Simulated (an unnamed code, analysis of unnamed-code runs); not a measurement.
## Does V_S go to the (111) surface of K2S?

Question: does neutral V_S prefer the (111) surface of K2S or the inside, and by how much? The same defect is put at one site in each of several layers from the top towards the middle of one slab. Model: a cell of 36 host atoms with 1 S taken out.

Calculated with the unnamed code; plane-wave PAW DFT, PBE; a slab with vacuum, neutral defects.

Report form: the programs' logs are mostly left out.

**1. The starting structure**

The cell holds 35 atoms: 24 K and 11 S. Cell: a = 10.485 Å, b = 10.485 Å, c = 24.000 Å, α = 90.0°, β = 90.0°, γ = 60.0°. It derives from K2S (space group Fm-3m), repeated 2×2×1. Vacuum lies along c. Nearest the centre at fractional (0.501, 0.498, 0.681): K12 at 3.21 Å, K21 at 3.21 Å, K3 at 3.21 Å, K32 at 3.22 Å, K23 at 3.22 Å, K14 at 3.22 Å, K29 at 3.25 Å, S25 at 5.24 Å.

Coordinates:

```xyz
35
Lattice="10.4848 0.0000 0.0000 5.2424 9.0801 0.0000 0.0000 0.0000 24.0000" Properties=species:S:1:pos:R:3
K     2.6268    1.4981    8.7652
K     0.0059   -0.0167   13.0931
K     5.2466    3.0130   17.4052
K     5.2478    3.0111   10.9074
K     2.6277    1.5002   15.2334
K     0.0072   -0.0138    6.5943
S     0.0059   -0.0140   16.3435
S     5.2492    3.0099    7.6536
S     2.6282    1.4978   11.9993
K     5.2478    6.0367    8.7595
K     2.6240    4.5250   13.0923
K     7.8653    7.5528   17.4023
K     7.8677    7.5517   10.9050
K     5.2458    6.0366   15.2348
K     2.6273    4.5237    6.5953
S     2.6259    4.5264   16.3443
S     7.8697    7.5516    7.6532
S     5.2485    6.0362   11.9993
K     7.8692    1.4960    8.7639
K     5.2480   -0.0157   13.0919
K    10.4910    3.0112   17.4011
K    10.4911    3.0118   10.9069
K     7.8676    1.5004   15.2342
K     5.2475   -0.0147    6.5925
S     5.2477   -0.0131   16.3450
S    10.4915    3.0112    7.6535
S     7.8715    1.4961   11.9992
K    10.4895    6.0399    8.7620
K     7.8695    4.5250   13.0921
K    13.1122    7.5562   17.4006
K    13.1131    7.5489   10.9042
K    10.4892    6.0403   15.2373
K     7.8714    4.5224    6.5978
S    13.1124    7.5513    7.6513
S    10.4908    6.0384   11.9981
```

The cell's shortest repeat is 10.5 Å.

**2. The clean slab**

The slab is cut stoichiometric, symmetric and without a dipole, at the in-plane lattice of the database's bulk structure, and all its atoms relax. Miller indices refer to pymatgen's conventional standard cell, whose axes can be ordered otherwise than in the space-group symbol.

Input file slab/input.yaml:

```yaml
crystal:
  lattice:
    - [5.242404, 0.0, 0.0]
    - [2.621202, 4.540055, 0.0]
    - [0.0, 0.0, 24.0]
  atoms:
    - { symbol: K, position: [0.3333333, 0.3333333, 0.3662373] }
    - { symbol: K, position: [0.0, 0.0, 0.5445876] }
    - { symbol: K, position: [0.6666667, 0.6666667, 0.7229378] }
    - { symbol: K, position: [0.6666667, 0.6666667, 0.4554124] }
    - { symbol: K, position: [0.3333333, 0.3333333, 0.6337627] }
    - { symbol: K, position: [0.0, 0.0, 0.2770622] }
    - { symbol: S, position: [0.0, 0.0, 0.6783502] }
    - { symbol: S, position: [0.6666667, 0.6666667, 0.3216498] }
    - { symbol: S, position: [0.3333333, 0.3333333, 0.5] }
basis:
  ecutwfc: 420
  xc_grid: 2
hamiltonian:
  xc: pbe
kpoints:
  mp_grid: { grid: [2, 2, 1] }
scf:
  occupations: { method: fermi_dirac, width: 0.01 }
  max_iter: 80
relax:
  f_tol: 0.01
  max_steps: 100
  random_displacement: { amplitude: 0.03, seed: 5662 }
output:
  forces: true
  eigenvalues: true
```

On the command line:

```bash
dft run input.yaml --threads 4 --pin off --max-ram 18841MiB --backend cpu --events-out ev --progress --plain --runs-dir out
```

It took 5.8 s on 4 threads of Arm Neoverse V2, shared host; peak memory 0.81 GiB; 20 s of CPU time.

The steps of the relaxation:

```tsv
step	energy less that of the first step (eV)	largest force component (eV/Å)
1	0.0000	0.1294
2	-0.0082	0.0302
3	-0.0096	0.0165
4	-0.0098	0.0015
```

The atoms that moved most (Å, from the sites as typed, ahead of the random displacement, the mean shift of all atoms taken out):

```tsv
atom	dx	dy	dz	length
S7	-0.001	0.000	0.049	0.049
S8	0.001	0.000	-0.049	0.049
K3	-0.001	0.000	0.027	0.027
K6	0.001	0.000	-0.026	0.026
K4	0.000	0.000	-0.016	0.016
K2	0.000	0.000	0.016	0.016
K1	0.001	0.000	-0.016	0.016
K5	-0.001	0.000	0.016	0.016
```

With the common shift taken out, atoms move by up to 0.05 Å from the bulk-cut sites, and by up to 0.05 Å along the normal.

On a dense mesh the slab's energy differs by 15 meV an atom, so the supercells take one more k-point along each vector.

**3. Does the supercell reconstruct?**

The clean supercell is relaxed from displaced atoms, since a reconstruction that only the larger cell allows would otherwise be counted to the defect.

Input file pristine.relax/input.yaml:

```yaml
crystal:
  lattice:
    - [10.484808, 0.0, 0.0]
    - [5.242404, 9.08011, 0.0]
    - [0.0, 0.0, 24.0]
  atoms:
    - { symbol: K, position: [0.16814783, 0.16498065, 0.36553418] }
    - { symbol: K, position: [0.00133182, -0.00165348, 0.54521237] }
    - { symbol: K, position: [0.33457184, 0.33168572, 0.72400146] }
    - { symbol: K, position: [0.33471458, 0.33167417, 0.45468116] }
[... 26 atom lines left out ...]
    - { symbol: K, position: [0.83471458, 0.83167417, 0.45468116] }
    - { symbol: K, position: [0.66792595, 0.66501496, 0.63436487] }
    - { symbol: K, position: [0.50150296, 0.49830777, 0.27591397] }
    - { symbol: S, position: [0.50124369, 0.49834299, 0.68032728] }
    - { symbol: S, position: [0.83483438, 0.83164535, 0.31957496] }
    - { symbol: S, position: [0.66802169, 0.66501665, 0.49994749] }
basis:
  ecutwfc: 420
  xc_grid: 2
hamiltonian:
  xc: pbe
kpoints:
  mp_grid: { grid: [2, 2, 1] }
scf:
  occupations: { method: fermi_dirac, width: 0.01 }
  max_iter: 80
output:
  forces: true
relax:
  f_tol: 0.015
  max_steps: 80
  random_displacement: { amplitude: 0.05, seed: 5671 }
```

Run time: 49 s. Hardware: 4 threads; peak memory 6.8 GiB.

Atoms end at most 0.03 Å from the small cell's positions, so the small cell's structure is at least a local minimum.

**4. The defect, layer by layer**

Each layer's defect is relaxed from random displacements, at more than one total moment, because the electrons or holes left behind may pair or not. Layer 1 is shown in full.

Input file layer1_M0.relax/input.yaml:

```yaml
crystal:
  lattice:
    - [10.484808, 0.0, 0.0]
    - [5.242404, 9.08011, 0.0]
    - [0.0, 0.0, 24.0]
  atoms:
    - { symbol: K, position: [0.16803639, 0.16498921, 0.36521719] }
    - { symbol: K, position: [0.00148415, -0.00184051, 0.54554434] }
    - { symbol: K, position: [0.33448601, 0.33182102, 0.72521744] }
    - { symbol: K, position: [0.33471271, 0.33161211, 0.45447412] }
    - { symbol: K, position: [0.16800535, 0.16522006, 0.63472305] }
    - { symbol: K, position: [0.00144429, -0.00151456, 0.27476412] }
    - { symbol: S, position: [0.00133558, -0.0015401, 0.68097966] }
    - { symbol: S, position: [0.33490349, 0.3314818, 0.31889905] }
[... 23 atom lines left out ...]
    - { symbol: K, position: [0.66780473, 0.66522101, 0.63488733] }
    - { symbol: K, position: [0.5017138, 0.4980532, 0.27490988] }
    - { symbol: S, position: [0.83478961, 0.83163262, 0.31880365] }
    - { symbol: S, position: [0.66806867, 0.66501369, 0.49992103] }
basis:
  ecutwfc: 420
  xc_grid: 2
hamiltonian:
  xc: pbe
kpoints:
  mp_grid: { grid: [2, 2, 1] }
scf:
  occupations: { method: fermi_dirac, width: 0.01 }
  max_iter: 80
output:
  forces: true
relax:
  f_tol: 0.03
  max_steps: 90
  random_displacement: { amplitude: 0.05, seed: 5663 }
```

The job ended after 54 s (4 threads; peak memory 6.7 GiB; 3.5 min of CPU time).

The steps of the relaxation:

```tsv
step	energy less that of the first step (eV)	largest force component (eV/Å)
1	0.0000	0.2911
2	-0.1992	0.1192
3	-0.2620	0.0271
```

The atoms that moved most (Å, from the sites as typed, ahead of the random displacement, the mean shift of all atoms taken out):

```tsv
atom	dx	dy	dz	length
K12	0.004	0.202	0.240	0.314
K21	0.173	-0.102	0.239	0.312
K3	-0.175	-0.103	0.226	0.304
K30	-0.004	-0.007	0.163	0.163
K29	-0.001	0.002	-0.159	0.159
K23	0.003	-0.111	0.003	0.111
K14	-0.094	0.055	0.003	0.109
K32	0.091	0.050	-0.008	0.104
```

Final coordinates:

```xyz
35
Lattice="10.4848 0.0000 0.0000 5.2424 9.0801 0.0000 0.0000 0.0000 24.0000" Properties=species:S:1:pos:R:3
K     2.6359    1.5002    8.7117
K     0.0266   -0.0051   13.0658
K     5.0787    2.9117   17.6276
K     5.2392    3.0049   10.8681
K     2.6311    1.5012   15.1791
K     0.0116   -0.0169    6.5518
S     0.0161   -0.0141   16.3346
S     5.2582    3.0145    7.6259
S     2.6323    1.4980   11.9540
K     5.2558    6.0399    8.7289
K     2.6347    4.5119   13.0660
K     7.8765    7.7568   17.6389
K     7.8739    7.5721   10.8652
K     5.1587    6.0934   15.2339
K     2.6309    4.5334    6.5521
S     2.6275    4.5189   16.3268
S     7.8783    7.5497    7.6256
S     5.2542    6.0404   11.9883
K     7.8812    1.5038    8.7339
K     5.2380   -0.0056   13.0656
K    10.6706    2.9108   17.6367
K    10.5174    3.0061   10.8705
K     7.8774    1.3913   15.2331
K     5.2596   -0.0114    6.5591
S     5.2501   -0.0129   16.3248
S    10.5001    3.0119    7.6272
S     7.8771    1.5035   11.9853
K    10.4988    6.0400    8.7333
K     7.8753    4.5287   12.9296
K    13.1147    7.5513   17.5598
K    13.1166    7.5564   10.8835
K    10.5874    6.0922   15.2257
K     7.8821    4.5236    6.5525
S    13.1216    7.5548    7.6357
S    10.4948    6.0374   11.9817
```

The atoms nearest to the centre after the run:

```tsv
atom	distance (Å)
K14	3.323
K23	3.326
K32	3.331
K29	3.415
K3	3.469
K12	3.481
K21	3.482
S7	5.237
S25	5.240
S16	5.242
```

All relaxations:

```tsv
layer	depth (Å)	moment (μB)	outcome	structures computed	largest displacement from the input (Å)	time
1	1.06	0	converged	3	0.31	54 s
1	1.06	2	converged	7	0.73	6 min
2	5.41	0	converged	3	0.19	52 s
2	5.41	2	converged	7	0.30	6.4 min
```

The relaxation ends 7.5 meV an atom lower than the displaced start, with a largest force component of 0.027 eV/Å.

**5. Energies and states**

Single points on the relaxed structures give the energies, all at one sampling, and show where the defect's states lie.

Input file layer1_M0.point.pbe/input.yaml:

```yaml
crystal:
  lattice:
    - [10.484808, 0.0, 0.0]
    - [5.242404, 9.08011, 0.0]
    - [0.0, 0.0, 24.0]
  atoms:
    - { symbol: K, position: [0.1687893, 0.16522306, 0.36298853] }
    - { symbol: K, position: [0.00281483, -0.00055987, 0.54440645] }
    - { symbol: K, position: [0.32404981, 0.32067179, 0.73448486] }
[... 8 atom lines left out ...]
    - { symbol: K, position: [0.32409537, 0.8542633, 0.73495455] }
[... 1 atom line left out ...]
    - { symbol: K, position: [0.15647522, 0.67107493, 0.63474645] }
[... 8 atom lines left out ...]
    - { symbol: K, position: [0.67470465, 0.15322535, 0.63471281] }
[... 5 atom lines left out ...]
    - { symbol: K, position: [0.5017357, 0.4987513, 0.53873156] }
[... 2 atom lines left out ...]
    - { symbol: K, position: [0.67431734, 0.67093653, 0.63440242] }
[... 2 atom lines left out ...]
    - { symbol: S, position: [0.66849623, 0.66490862, 0.49923727] }
basis:
  ecutwfc: 420
  xc_grid: 2
hamiltonian:
  xc: pbe
kpoints:
  mp_grid: { grid: [2, 2, 1] }
scf:
  occupations: { method: fermi_dirac, width: 0.01 }
  max_iter: 100
output:
  forces: true
  eigenvalues: true
  eigenstates: { localisation: true }
  populations: true
checkpoint:
  write: "../layer1_M0.point.pbe.run"
  compress: false
  write_wavefunctions: false
  write_every: 100000
```

The job ended after 42 s (4 threads; peak memory 6.9 GiB; 2.6 min of CPU time).

States next to the filling edge at the first k-point, on the run's own zero (eigenstates.tsv). The participation number counts the atoms that a state is spread over, of 35; bands count from 0.

```tsv
spin	band	energy (eV)	occupation	participation	largest share on	share
both	135	-0.285	2.00	4.5	S34	0.32
both	136	-0.284	2.00	4.5	S34	0.31
both	137	-0.282	2.00	8.5	S25	0.17
both	138	-0.280	2.00	6.0	S26	0.33
both	139	-0.278	2.00	5.6	S8	0.31
both	140	1.195	2.00	9.2	K3	0.16
both	141	1.956	0.00	9.9	K15	0.15
both	142	2.233	0.00	9.8	K12	0.16
both	143	2.794	0.00	23.5	K3	0.08
both	144	3.108	0.00	15.4	K3	0.14
both	145	3.109	0.00	15.4	K12	0.16
```

Under PBE, periodic cell with vacuum at the first k-point of a 2×2×1 Γ-centred mesh, the highest filled state is spread over 9 of 35 atoms, and the lowest empty one, 0.76 eV above it, is spread over 10 of 35 atoms.

Valence electrons by atom (Löwdin), nearest atoms first, with the excess over far atoms of the same element, which can also hold differences between inequivalent host sites (the log counts sites from 0):

```tsv
atom	distance from the centre (Å)	electrons	excess
K14	3.32	8.388	0.098
K23	3.33	8.389	0.098
K32	3.33	8.388	0.097
K29	3.42	8.386	0.095
K3	3.47	8.522	0.232
K12	3.48	8.521	0.230
K21	3.48	8.521	0.230
S7	5.24	7.278	0.017
```

Against the clean slab and S (S12 rings, Pnnm; not the stable S8 form):

```tsv
layer	depth (Å)	total moment (μB)	formation energy (eV)	against the deepest layer (eV)
1	1.06	0	3.54	-0.35
1	1.06	2	3.90	0.02
2	5.41	0	3.89	0.00
2	5.41	2	4.37	0.48
```

**6. Results**

| Property | Result |
| --- | --- |
| highest less deepest of the layers obtained (PBE) | -0.35 eV |
| layer of the lowest energy (PBE) | 1 |

In words: Under PBE V_S is 0.35 eV lower in layer 1 than in layer 2, 5.4 Å down, so it segregates to the surface. At 600 K the Boltzmann factor between the best layer and the deepest is about 792 a site, entropy of vibration left out. The clean slab's gap at this sampling is 2.06 eV. Limits: neutral states alone; one site a layer, which need not be the same crystallographic site in every layer, at most four layers; one defect on one side of the slab, 10.5 Å from its images and with no dipole correction; the deepest layer of so thin a slab is not yet bulk, and the thickness was not varied; the in-plane lattice is the database's, not relaxed here; no adsorbates, no temperature.

[Logs are printed without paths, hosts, clocks, repeated set-up lines and the standing remarks that a program may print on its own settings, such as how far it seeks lower states.]

[Hosts, paths, dates, database ids (printed as entryN), source tags and the programs' standing remarks are cut or masked in the printed files.]

[Maps of the electrostatic potential energy from the unnamed code leave out the sawtooth potential of an applied field or a dipole correction, so their vacuum need not be flat.]
